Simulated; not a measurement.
**Do the potentials matter for GW? GaCuSe2 (I-42d) at Γ**

How far do the atomic datasets move the G0W0 levels of GaCuSe2 (I-42d)?

Method: G0W0 on PBE, plane waves, several kinds of atomic data.

Report form: the programs' logs are mostly left out.

In doubt: one-shot GW on d or f shells is unsure, so the values of those runs are not to be relied on.

## (1) The starting structure

The structure is tetragonal, space group I-42d (No. 122). Conventional cell: a = 5.619 Å, b = 5.619 Å, c = 11.026 Å, α = 90.00°, β = 90.00°, γ = 90.00°. Ga has 4 Se at 2.42 Å nearest. Nearest to Cu lie 4 Se at 2.42 Å. Nearest to Se lie 2 Ga at 2.42 Å and 2 Cu at 2.42 Å. Farther neighbours and most contacts between anions are not listed.

The cell and positions come from the Crystallography Open Database and are kept as given unless a step says otherwise.

## (2) PAW set soft_1 data

G0W0 replaces the xc potential by the self-energy, built once from these orbitals. Only a window of levels is corrected, while the sums run over the empty bands that the input names. This step takes PAW set soft_1 files.

This step: G0W0 on PBE, plane waves, PAW; PAW set soft_1.

Input file input.yaml:

```yaml
crystal:
  lattice:
    - [-2.80955, 2.80955, 5.513]
    - [2.80955, -2.80955, 5.513]
    - [2.80955, 2.80955, -5.513]
  atoms:
    - { symbol: Ga, position: [0.5, 0.5, 0.0] }
    - { symbol: Ga, position: [0.25, 0.75, 0.5] }
    - { symbol: Cu, position: [0.0, 0.0, 0.0] }
    - { symbol: Cu, position: [0.75, 0.25, 0.5] }
    - { symbol: Se, position: [0.375, 0.37562, 0.50062] }
    - { symbol: Se, position: [0.62438, 0.125, 0.99938] }
    - { symbol: Se, position: [0.875, 0.87438, 0.49938] }
    - { symbol: Se, position: [0.12562, 0.625, 0.00062] }
kpoints:
  mp_grid: { grid: [4, 4, 4] }
hamiltonian:
  xc: pbe
  pseudopotentials: { kind: paw, paw: { folder: soft_1 } }
scf:
  occupations: { method: fixed }
gw:
  n_empty_bands: 726
  ecut_chi: 150.0
  qp_bands: [v6, c3]
  qp_kpoints: [[0, 0, 0]]
  screening: { model: contour_deformation }
```

Run with:

```
$ dft run input.yaml --threads 2 --pin off --max-ram 73728MiB --backend cuda --events-out ev --progress --plain --runs-dir out --devices 1 --max-vram 13GiB
```

Run time: 74 s. Hardware: 1 × NVIDIA H100 80GB HBM3 (shared by 6 runs) with 2 threads of AMD EPYC 7R13 (Zen 3), shared host; peak memory 2.3 GiB.

Numbers from this step:

```
bands summed                                 : 790
RPA ε∞ on this mesh (eigenvalues)            : 45.69, 45.69, 136.1
plane waves in the screening matrix          : 727
q-points in the mesh                         : 64
least direct G0W0 gap on the computed points : 0.6940 eV
```

## (3) Hard PAW data

This step: G0W0 on PBE, plane waves, PAW.

Changes to input.yaml since step 2:

```diff
@@ -18,3 +18,3 @@
   xc: pbe
-  pseudopotentials: { kind: paw, paw: { folder: soft_1 } }
+  pseudopotentials: { kind: paw, source: dft }
 scf:
```

Run time: 1.8 min. Hardware: 1 × NVIDIA H100 80GB HBM3 (shared by 6 runs) with 2 threads; peak memory 4.3 GiB.

This step gave:

```yaml
bands_summed: 798
rpa_eps_infinity_on_this_mesh_eigenvalues: 44.80, 44.80, 131.4
plane_waves_in_the_screening_matrix: 727
q_points_in_the_mesh: 64
least_direct_g0w0_gap_on_the_computed_points: 0.7039 eV
```

## (4) Norm-conserving data

This step: G0W0 on PBE, plane waves, norm-conserving pseudopotentials.

Changes to input.yaml since step 3:

```diff
@@ -18,3 +18,3 @@
   xc: pbe
-  pseudopotentials: { kind: paw, source: dft }
+  pseudopotentials: { kind: nc }
 scf:
```

Wall time 1.8 min (1 × NVIDIA H100 80GB HBM3 (shared by 6 runs) with 2 threads); peak memory 4.8 GiB.

Numbers from this step:

* bands summed: 790
* RPA ε∞ on this mesh (eigenvalues): 46.17, 46.17, 135.0
* plane waves in the screening matrix: 727
* least direct G0W0 gap on the computed points: 0.7087 eV

## (5) The levels at Γ

PBE levels at Γ, in eV from the top filled level at Γ, which need not be the valence top:

| band | PAW set soft_1 | hard PAW | norm-conserving |
| --- | --- | --- | --- |
| v6 | -1.637 | -1.636 | -1.634 |
| v5 | -1.637 | -1.636 | -1.634 |
| v4 | -1.528 | -1.529 | -1.532 |
| v3 | -0.128 | -0.129 | -0.126 |
| v2 | -0.128 | -0.129 | -0.126 |
| v1 | 0.000 | 0.000 | 0.000 |
| c1 | 0.232 | 0.235 | 0.232 |
| c2 | 1.905 | 1.905 | 1.909 |
| c3 | 2.273 | 2.274 | 2.275 |

G0W0 levels at Γ, in eV from the top filled level at Γ, which need not be the valence top:

```
band  PAW set soft_1  hard PAW  norm-conserving
  v6          -1.549    -1.551           -1.563
  v5          -1.549    -1.551           -1.563
  v4          -1.425    -1.430           -1.449
  v3          -0.132    -0.131           -0.129
  v2          -0.132    -0.131           -0.129
  v1           0.000     0.000            0.000
  c1           0.694     0.704            0.709
  c2           2.175     2.189            2.184
  c3           2.730     2.737            2.743
```

Times are wall times on 1 × NVIDIA H100 80GB HBM3 (shared by 6 runs) with 2 threads of AMD EPYC 7R13 (Zen 3), shared host, good to a factor of about two.

| data | cutoff (eV) | plane waves | electrons | time | host memory (GiB) |
| --- | --- | --- | --- | --- | --- |
| PAW set soft_1 | 420 | 3451 | 128.0 | 74 s | 2.3 |
| hard PAW | 1020 | 12873 | 144.0 | 1.8 min | 4.3 |
| norm-conserving | 1252 | 17507 | 128.0 | 1.8 min | 4.8 |

## (6) Results

```json
{
  "PAW set soft_1": "direct gap at Γ 0.69 eV (start 0.23 eV)",
  "hard PAW": "direct gap at Γ 0.70 eV (start 0.23 eV)",
  "norm-conserving": "direct gap at Γ 0.71 eV (start 0.23 eV)",
  "settings": "4×4×4 mesh, 726 empty bands, screening to 150 eV"
}
```

**Reading.** Against the hard PAW run, the direct G0W0 gap at Γ differs by −0.01 eV (PAW set soft_1) and +0.005 eV (norm-conserving), and the starting gap by −0.003 and −0.002 eV. The largest difference in any level is −0.02 eV, for v4 on norm-conserving data. All runs share mesh, empty bands and screening cutoff, which are modest; harder data converge more slowly in bands, so part of the differences is basis error. The RPA ε∞ on this mesh reaches over 25; with a narrow direct gap a coarse mesh can overstate it, and the correction is then too small. A d shell, filled or nearly so, lies near the gap. One-shot GW converges very slowly in bands there, not always from below, and on a semilocal start the gap tends to come out low; starts rich in exact exchange can overshoot instead. The many-body steps are scalar-relativistic: spin-orbit coupling is not in them.

[Paths, hosts, dates, memory and timing lines, banners, echoed tables and standing remarks are left out of the program output.]

[Logs are printed without paths, hosts, clocks, repeated set-up lines and the standing remarks that a program may print on its own settings, such as how far it seeks lower states.]

[Runs of the session that timed out or met a known fault of the program may be left out.]

[Cells called generated may have been cut or substituted from an entry of the Crystallography Open Database or the Materials Project.]

[Hosts, paths, dates, database ids (printed as entryN), source tags and the programs' standing remarks are cut or masked in the printed files.]
